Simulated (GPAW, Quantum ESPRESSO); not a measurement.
# Near-edge structure at the Cu K edge of Cu2S (Fm-3m), part 4 of 4

Do two independent programs agree on the Cu K edge of Cu2S (Fm-3m)? The same cell and functional are run with XSpectra and with GPAW.

Quantum ESPRESSO 7.5 and GPAW 26.7.0; core-hole supercells, plane-wave PAW LDA.

So far. Step 9 (Ground state of the crystal (GPAW)): The mesh shows no gap, so the system is treated as a metal and the core electron is put at the Fermi level (neutral cell). Step 10 (Spectrum without a core hole, Cu atom 1 (GPAW)): Main maxima below 30 eV (height): 4.2 eV (1.12), 15.2 eV (1.56) and 26.8 eV (1.28). 

## 12. Spectrum with XCH, Cu atom 1 (GPAW)

Level of this step: X-ray absorption from dipole matrix elements to empty bands, plane-wave PAW LDA (GPAW).

The holes are 5.6 Å apart. The excited electron is kept in the cell, where it fills the lowest empty states and screens the hole. After the field has converged, empty bands are computed with the density fixed and the dipole matrix elements are summed.

Input file xas.py:

```python
import numpy as np
from ase import Atoms
from ase.parallel import parprint, paropen
from gpaw import GPAW, PW, FermiDirac, Mixer, MixerDif, setup_paths
from gpaw.test import gen
setup_paths.insert(0, '.')
gen('Cu', name='fch1s', xcname='LDA', corehole=(1, 0, 1), write_xml=True)
from gpaw.mpi import world
world.barrier()

atoms = Atoms('Cu8S4',
    cell=[[0, -5.552956, 0],
     [-5.552956, 0, 0],
     [0, 0, -5.552956]],
    scaled_positions=[[0.75, 0.75, 0.75],
     [0.25, 0.75, 0.25],
     [0.75, 0.25, 0.25],
     [0.25, 0.25, 0.75],
     [0.25, 0.25, 0.25],
     [0.75, 0.25, 0.75],
     [0.25, 0.75, 0.75],
     [0.75, 0.75, 0.25],
     [0, 0, 0],
     [0.5, 0, 0.5],
     [0, 0.5, 0.5],
     [0.5, 0.5, 0]],
    pbc=True)
atoms.calc = calc = GPAW(legacy_gpaw=True, mode=PW(500, force_complex_dtype=True), xc='LDA', setups={0: 'fch1s'},
    kpts={'size': (5, 5, 5), 'gamma': True}, occupations=FermiDirac(0.1),
    charge=-1, mixer=Mixer(0.1, 5, 50), maxiter=150,
    convergence={'density': 0.0001, 'eigenstates': 1e-6}, txt='scf.txt')
energy = atoms.get_potential_energy() + calc.get_reference_energy()
ef = calc.get_fermi_level()
out = dict(energy=energy, fermi=ef, forces=atoms.get_forces().tolist())
parprint(f'all-electron energy {energy:.4f} eV, Fermi level {ef:.4f} eV')
ev = np.array([[calc.get_eigenvalues(k, s) for k in range(len(calc.get_ibz_k_points()))] for s in range(calc.get_number_of_spins())])
out['homo'], out['lumo'], out['counts'] = ev[ev < ef].max(), ev[ev > ef].min(), sorted(set((ev < ef).sum((0, 2)).tolist()))
out['filled'] = (ev[:, 0] < ef).sum(1).tolist()

from ase.units import Ha
from gpaw.xas import dipole_matrix_elements
nb = int(calc.get_number_of_electrons() / 2) + 105
top, nb = nb, nb + 8 + nb // 12
nscf = calc.fixed_density(kpts={'size': (6, 6, 6), 'gamma': True}, nbands=nb,
    convergence={'bands': top, 'eigenstates': 5e-3}, maxiter=60, txt='nscf.txt')
cell = atoms.cell.array
ops = [cell.T @ U.T @ np.linalg.inv(cell.T) for U in nscf.wfs.kd.symmetry.op_scc]
E = np.arange(-6, 34, 0.1)
fwhm = np.interp(E, [4, 25], [1.55, 3.5])
Y, X, zero, highest = 0, 0, 1e9, 1e9
for spin in range(nscf.get_number_of_spins()):
    wfs = nscf.wfs
    mine = wfs.bd.get_slice()  # this rank's bands
    A = dipole_matrix_elements(wfs.setups[0])
    eps = np.zeros((wfs.kd.nibzkpts, nb))
    d = np.zeros((3, A.shape[1], wfs.kd.nibzkpts, nb), complex)
    for kpt in wfs.kpt_u:
        if kpt.s == spin and 0 in kpt.P_ani:
            eps[kpt.k, mine] = kpt.eps_n * Ha
            d[:, :, kpt.k, mine] = (kpt.weight * wfs.nspins / 2) ** 0.5 * np.inner(A, kpt.P_ani[0])
    world.sum(eps)
    world.sum(d)
    T = np.einsum('amkn,bmkn->abkn', d, d.conj()).real
    T = sum(np.einsum('ai,ijkn,bj->abkn', R, T, R) for R in ops) / len(ops)
    empty = eps > ef
    zero, highest = min(zero, eps[empty].min()), min(highest, eps[:, top - 1].min())
    lines = [(eps, T, empty)] if spin == 0 else lines + [(eps, T, empty)]
for eps, T, empty in lines:
    f = np.einsum('aakn->akn', T).reshape(3, -1)
    x = eps.ravel() - zero
    w = np.interp(x, E, fwhm) / 2.35482
    g = np.exp(-0.5 * ((E[:, None] - x) / w) ** 2) / (w * (2 * np.pi) ** 0.5)
    Y = Y + (f * empty.ravel()) @ g.T
    X = X + (f * ~empty.ravel()) @ g.T
out.update(E=E.round(2).tolist(), xas=Y.tolist(), xes=X.tolist(), zero=zero, valid=highest - zero, nk=len(eps), nb=nb)
for i in range(0, len(E), 10):
    parprint(f'{E[i]:7.2f}', *(f'{v:10.3e}' for v in Y[:, i]))
import json
with paropen('out.json', 'w') as f:
    json.dump(out, f)
```

Started as:

```console
$ OMP_NUM_THREADS=1 mpirun -n 4 gpaw python xas.py
```

Numbers of over 12 decimals in the logs are rounded to 6 here.

The log of the run:

```text
Input parameters:
  charge: -1
  convergence: {density: 0.0001,
                eigenstates: 1e-06}
  kpts: {gamma: True,
         size: (5, 5, 5)}
  maxiter: 150
  mixer: {backend: pulay,
          beta: 0.1,
          method: separate,
          nmaxold: 5,
          weight: 50}
  mode: {ecut: 500.0,
         force_complex_dtype: True,
         name: pw}
  occupations: {fixmagmom: False,
                name: fermi-dirac,
                width: 0.1}
  setups: {0: fch1s}

Initialize ...

[... PAW data sets ...]

Reference energy: -393908.215408  # eV

Spin-paired calculation

[... convergence settings ...]
Symmetries present (total): 6
  [... symmetry matrices ...]

125 k-points: 5 x 5 x 5 Monkhorst-Pack grid
19 k-points in the irreducible part of the Brillouin zone
       k-points in crystal coordinates                weights
   0:     0.00000000    0.00000000    0.00000000          1/125
   1:     0.20000000    0.00000000   -0.20000000          6/125
   2:     0.20000000    0.00000000    0.00000000          6/125
   3:     0.20000000    0.20000000   -0.20000000          6/125
   4:     0.20000000    0.20000000    0.00000000          6/125
   5:     0.20000000    0.20000000    0.20000000          2/125
   6:     0.40000000   -0.20000000   -0.20000000          6/125
   7:     0.40000000    0.00000000   -0.40000000          6/125
   8:     0.40000000    0.00000000   -0.20000000         12/125
   9:     0.40000000    0.00000000    0.00000000          6/125
          ...
  18:     0.40000000    0.40000000    0.40000000          2/125

Wave functions: Plane wave expansion
  Cutoff energy: 500.000 eV
  Number of coefficients (min, max): 4325, 4385
  Pulay-stress correction: 0.000000 eV/Ang^3 (de/decut=0.000000)
  Using FFTW library
  Wavefunction extrapolation:
    Improved wavefunction reuse through dual PAW basis

Occupation numbers: Fermi-Dirac:
  width: 0.1000  # eV

Eigensolver
   Davidson(niter=2)

Densities:
  Coarse grid: 30*30*30 grid
  Fine grid: 60*60*60 grid
  Total Charge: 0.000000

Density mixing:
  Method: separate
  Backend: pulay
  Linear mixing parameter: 0.1
  old densities: 5
  Width of damping distribution: 1.1
  Damping of long wavelength oscillations: 50

[... Hamiltonian set-up ...]
Number of atoms: 12
Number of atomic orbitals: 88
Number of bands in calculation: 72
Number of valence electrons: 113
Bands to converge: occupied

... initialized

Initializing position-dependent things.

Density initialized from atomic densities
Creating initial wave functions:
  72 bands from LCAO basis set

                    S
           S
         Cu     Cu
             S
       Cu     Cu
                  S
         Cu     Cu
       Cu     Cu

Atomic positions and initial magnetic moments

Positions:
   0 Cu    -4.164717   -4.164717   -4.164717    ( 0.0000,  0.0000,  0.0000)
   1 Cu    -4.164717   -1.388239   -1.388239    ( 0.0000,  0.0000,  0.0000)
   2 Cu    -1.388239   -4.164717   -1.388239    ( 0.0000,  0.0000,  0.0000)
   3 Cu    -1.388239   -1.388239   -4.164717    ( 0.0000,  0.0000,  0.0000)
   4 Cu    -1.388239   -1.388239   -1.388239    ( 0.0000,  0.0000,  0.0000)
   5 Cu    -1.388239   -4.164717   -4.164717    ( 0.0000,  0.0000,  0.0000)
   6 Cu    -4.164717   -1.388239   -4.164717    ( 0.0000,  0.0000,  0.0000)
   7 Cu    -4.164717   -4.164717   -1.388239    ( 0.0000,  0.0000,  0.0000)
   8 S      0.000000    0.000000    0.000000    ( 0.0000,  0.0000,  0.0000)
   9 S      0.000000   -2.776478   -2.776478    ( 0.0000,  0.0000,  0.0000)
  10 S     -2.776478    0.000000   -2.776478    ( 0.0000,  0.0000,  0.0000)
  11 S     -2.776478   -2.776478    0.000000    ( 0.0000,  0.0000,  0.0000)

Unit cell:
           periodic     x           y           z      points  spacing
  1. axis:    yes    0.000000   -5.552956    0.000000    30     0.1851
  2. axis:    yes   -5.552956    0.000000    0.000000    30     0.1851
  3. axis:    yes    0.000000    0.000000   -5.552956    30     0.1851

  Lengths:   5.552956   5.552956   5.552956
  Angles:   90.000000  90.000000  90.000000

Effective grid spacing dv^(1/3) = 0.1851

iter:   1   -72.342231
iter:   2   -65.777350   -0.54  -1.21
iter:   3   -63.993935   -1.05  -1.46
iter:   4   -63.841372   -2.06  -1.63
iter:   5   -63.693958   -2.34  -1.72
iter:   6   -63.659918   -2.50  -2.14
iter:   7   -63.628459   -3.04  -2.30
iter:   8   -63.627719c  -2.90  -3.00
iter:   9   -63.621924c  -3.71  -2.98
iter:  10   -63.621725c  -5.12  -3.45
iter:  11   -63.621457c  -4.64  -3.69
iter:  12   -63.621471c  -5.09  -3.82
iter:  13   -63.621413c  -5.47  -3.92
iter:  14   -63.621423c  -6.20c -4.05c

Converged after 14 iterations.

Dipole moment: (-0.195030, -0.195030, -0.195030) |e|*Ang

Energy contributions relative to reference atoms: (reference = -393908.215408)

Kinetic:         -9.806397
Potential:       +1.608440
External:        +0.000000
XC:             -55.642168
Entropy (-ST):   -0.076275
Local:           +0.256840
SIC:             +0.000000
--------------------------
Free energy:    -63.659560
Extrapolated:   -63.621423

Showing only first 2 kpts
 Kpt  Band  Eigenvalues  Occupancy
  0    54      7.45811    1.99987
  0    55      7.45811    1.99987
  0    56      7.45811    1.99987
  0    57      8.93118    0.01212

  1    54      6.86792    2.00000
  1    55      7.32444    1.99997
  1    56      8.00129    1.97043
[...]
Fermi level: 8.42121

No gap
No difference between direct/indirect transitions

Forces in eV/Ang:
  0 Cu   -0.00000   -0.00000   -0.00000
  1 Cu   -0.00000   -0.00000   -0.00000
  2 Cu   -0.00000   -0.00000   -0.00000
  3 Cu   -0.00000   -0.00000   -0.00000
  4 Cu    0.00000    0.00000    0.00000
  5 Cu    0.00001   -0.00000   -0.00000
  6 Cu   -0.00000    0.00001   -0.00000
  7 Cu   -0.00000   -0.00000    0.00001
  8 S    -0.18480   -0.18480   -0.18480
  9 S    -0.18479    0.18480    0.18480
 10 S     0.18480   -0.18479    0.18480
 11 S     0.18480    0.18480   -0.18479
Scalar-relativistic atomic LDA calculation for Cu (Copper, Z=29)
Core hole in 1s state (1s occupation: 1.0)
600 radial gridpoints.
|------------------------------------------------|
|------------------------------------------------|
[... the atom generator's iteration count ...]

Energy contributions:
-------------------------
Kinetic:    +1336.692400
XC:           -57.131451
Potential:  -2600.779951
-------------------------
Total:      -1321.219003

state      eigenvalue         ekin         rmax
-----------------------------------------------
1s^1.0 :  -337.058981   426.036309        0.034
2s^2.0 :   -41.859242    83.018235        0.193
2p^6.0 :   -37.118937    82.366106        0.153
3s^2.0 :    -4.941495    18.413630        0.596
3p^6.0 :    -3.402187    16.582998        0.594
3d^10.0:    -0.747943    11.230631        0.562
4s^1.0 :    -0.517664     1.791433        2.006
4p^0.0 :    -0.294182     1.077284        2.520
-----------------------------------------------
(units: Bohr and Hartree)

Generating PAW setup
Kinetic energy of the core from tauc = 1233.538363
Cutoffs:
rc(s)=2.200
rc(p)=2.200
rc(d)=2.000
rc(vbar)=1.800
rc(comp)=2.000
rc(nct)=2.200

Kinetic energy of the core states: 1222.594660
Charge: 1.0
Core electrons: 17.0
Valence electrons: 11.0
Pseudo-core charge: 0.267927
Shape function alpha=2.500
Pseudo-electron charge 3.306954
state    eigenvalue         norm
--------------------------------
4s(1) :    -0.517664     1.110086
*s    :     0.482336
4p(0) :    -0.294182     1.012069
*p    :     0.705818
3d(10):    -0.747943     0.192894
*d    :     0.252057
--------------------------------

Diagonalizing with gridspacing h=0.050

state   all-electron     PAW
-------------------------------
4s:      -0.517664    -0.517809
4p:      -0.294182    -0.294289
3d:      -0.747943    -0.748405
*f:                   -0.018700
-------------------------------
all-electron energy -393971.8368 eV, Fermi level 8.4212 eV
[...]
31.00  1.610e-07  1.610e-07  1.610e-07
  32.00  1.520e-07  1.520e-07  1.520e-07
  33.00  1.289e-07  1.289e-07  1.289e-07
```

The Cu K spectrum, Cu atom 1, excited-electron core hole (neutral cell) (energy from the lowest empty level; intensity scaled to a mean of 1 over the first 20 eV):

```csv
E (eV),intensity
-2.0,0.00
-1.4,0.00
-0.8,0.03
-0.2,0.13
0.4,0.32
1.0,0.49
1.6,0.61
2.2,0.86
2.8,1.22
3.4,1.31
4.0,1.05
4.6,0.80
5.2,0.74
5.8,0.80
6.4,0.92
7.0,0.98
7.6,0.96
8.2,0.96
8.8,1.02
9.4,1.13
10.0,1.23
10.6,1.29
11.2,1.33
11.8,1.35
12.4,1.35
13.0,1.36
13.6,1.35
14.2,1.31
14.8,1.23
15.4,1.12
16.0,0.99
16.6,0.87
17.2,0.79
17.8,0.77
18.4,0.79
19.0,0.84
19.6,0.90
20.2,0.94
20.8,0.97
21.4,0.98
22.0,0.98
22.6,0.99
23.2,1.01
23.8,1.03
24.4,1.06
25.0,1.08
25.6,1.08
26.2,1.05
26.8,1.00
27.4,0.93
28.0,0.87
28.6,0.83
29.2,0.82
```

Main maxima below 29 eV (height): 3.2 eV (1.33), 7.0 eV (0.98), 13.0 eV (1.36) and 25.2 eV (1.08). 

The total-energy difference is 8992.07 eV. With the free-atom term of -29.79 eV for this edge, the photon energy is 8962.28 eV.

## 13. The two programs side by side

The line shapes differ (Lorentzian half width 0.78 eV up to 4 eV, rising linearly to 1.75 eV at 25 eV (not a setting of the program: the run's 0.4 eV curve was folded afterwards with a further Lorentzian), against Gaussian full width 1.55 eV up to 4 eV, rising linearly to 3.5 eV at 25 eV), so both get a further Gaussian of 1.5 eV full width before they are compared; the Lorentzian tails remain.

```
E (eV)  XSpectra  GPAW
 -2.00      0.10  0.00
 -1.25      0.14  0.03
 -0.50      0.22  0.11
  0.25      0.35  0.28
  1.00      0.50  0.48
  1.75      0.66  0.71
  2.50      0.85  1.00
  3.25      0.98  1.15
  4.00      0.95  1.04
  4.75      0.87  0.86
  5.50      0.86  0.81
  6.25      0.92  0.88
  7.00      0.96  0.95
  7.75      0.99  0.97
  8.50      1.03  1.01
  9.25      1.11  1.10
 10.00      1.19  1.21
 10.75      1.24  1.29
 11.50      1.27  1.33
 12.25      1.29  1.35
 13.00      1.29  1.35
 13.75      1.27  1.32
 14.50      1.23  1.25
 15.25      1.16  1.14
 16.00      1.07  0.99
 16.75      0.99  0.87
 17.50      0.95  0.80
 18.25      0.94  0.80
 19.00      0.96  0.84
 19.75      1.02  0.90
 20.50      1.05  0.95
 21.25      1.06  0.97
 22.00      1.05  0.98
 22.75      1.06  1.00
 23.50      1.08  1.02
 24.25      1.11  1.05
 25.00      1.12  1.07
 25.75      1.10  1.06
 26.50      1.07  1.02
 27.25      1.03  0.95
 28.00      1.00  0.88
 28.75      0.97  0.84
 29.50      0.95  0.83
```

```
                                                                           XSpectra         GPAW
                                                k mesh of the spectrum        4×4×4        6×6×6
                                                           cutoff (eV)          830          500
highest intensity below 24 eV after the common broadening, eV (height)  12.7 (1.29)  12.6 (1.35)
                                    zero, corrected photon energy (eV)       8966.5       8962.3
                                    core time, hole field and spectrum       11 min            -
```

## 14. What the core hole does

XSpectra's curves. Both curves are counted from their own zero, so only the shift of weight within the empty states shows.

```csv
E (eV),no hole,XCH
-2.0,0.08,0.10
-1.0,0.10,0.15
0.0,0.15,0.28
1.0,0.26,0.51
2.0,0.43,0.68
3.0,0.60,1.07
4.0,0.87,0.94
5.0,0.91,0.83
6.0,0.80,0.89
7.0,0.83,0.99
8.0,0.93,0.97
9.0,1.01,1.08
10.0,1.07,1.20
11.0,1.11,1.26
12.0,1.35,1.29
13.0,1.41,1.30
14.0,1.35,1.26
15.0,1.47,1.20
16.0,1.49,1.06
17.0,1.27,0.96
18.0,1.12,0.92
19.0,1.10,0.95
20.0,1.18,1.05
21.0,1.22,1.07
22.0,1.18,1.04
23.0,1.21,1.06
24.0,1.26,1.10
25.0,1.30,1.14
26.0,1.32,1.09
27.0,1.32,1.04
28.0,1.29,1.00
29.0,1.24,0.95
30.0,1.18,0.95
31.0,1.14,0.95
32.0,1.16,0.91
```

With each curve scaled to its own mean, the area from −2 to 6 eV with the hole is 4.9 against 3.8, and the centre of weight from −1 to 20 eV moves by -1.0 eV: the hole pulls the absorber's empty states down.

## 15. Runs not followed above

These runs aren't followed: redraws of a spectrum that repeat one shown, runs with a planted fault or a state judged unsound, or a program's part that gave no sound spectrum.

| program | step | status | elapsed |
| --- | --- | --- | --- |
| Quantum ESPRESSO | no core hole, redrawn | converged | 3.8 s |
| Quantum ESPRESSO | spectrum with XCH, redrawn | converged | 1.2 s |

## 16. Results

| Property | Result |
| --- | --- |
| absorber and edge | Cu K, atom 1 of the ground-state input (counted from 1) |
| surroundings | 4 S at 2.40 Å (tetrahedral, site symmetry -43m) |
| highest intensity below 24 eV (XSpectra, narrow line) | 12.6 eV above the zero, height 1.30 |
| photon energy of the zero, with the added terms | 8966.5 eV (raw 8996.3 eV; LDA puts this hole about 18 eV below PBE, itself good to a few eV) |

**Reading.** The two programs agree closely: 8 % r.m.s. remains over the first 14 eV after a relative shift of 0.0 eV, and their photon-energy zeros differ by 4.2 eV. An offset of the zeros of this size is more than meshes or line shapes can give; the atomic core treatment of the two data sets is the likely place. In XSpectra the Cu K edge of atom 1, with 4 S at 2.40 Å (tetrahedral, site symmetry -43m), has its highest intensity of the first 24 eV at 12.6 eV above the zero, near 8979 eV in photon energy (LDA puts this hole about 18 eV below PBE, itself good to a few eV), 1.3 times the mean level of the first 20 eV (Lorentzian half width 0.78 eV up to 4 eV, rising linearly to 1.75 eV at 25 eV (not a setting of the program: the run's 0.4 eV curve was folded afterwards with a further Lorentzian)). In XSpectra: With each curve scaled to its own mean, the area from −2 to 6 eV with the hole is 4.9 against 3.8, and the centre of weight from −1 to 20 eV moves by -1.0 eV: the hole pulls the absorber's empty states down. In GPAW: With each curve scaled to its own mean, the area from −2 to 6 eV with the hole is 4.9 against 3.7, and the centre of weight from −1 to 20 eV moves by -1.1 eV: the hole pulls the absorber's empty states down. The quadrupole part peaks at 3.2 eV with 0.2 % of the dipole spectrum's mean level. 3 further runs of this session are left out of this account as redundant. The unit cell's mesh shows no gap over 0.35 eV. That is right for a metallic compound; for a small-gap or correlated insulator it would be the fault of the functional or of the assumed magnetic order, and the hole would be screened too well. The holes are only 5.6 Å apart, so the shape is probably not converged with cell size; no larger cell was run here. The structure is a computed Materials Project entry and may be a hypothetical form.

[Banner, clock and machine lines of the logs are left out without a mark of their own.]

[Logs are printed without paths, hosts, clocks, repeated set-up lines and the standing remarks that a program may print on its own settings, such as how far it seeks lower states.]

[Hosts, paths, dates, database ids (printed as entryN), source tags and the programs' standing remarks are cut or masked in the printed files.]

[Lists of maxima count a maximum above −3 eV only where it reaches 4 % of the highest in the window and stands out from its surroundings by 2 % of it (1.5 % where it reaches 55 %); shoulders and weaker maxima are passed over, and of the rest the first, up to two pre-edge ones and the few strongest are named.]
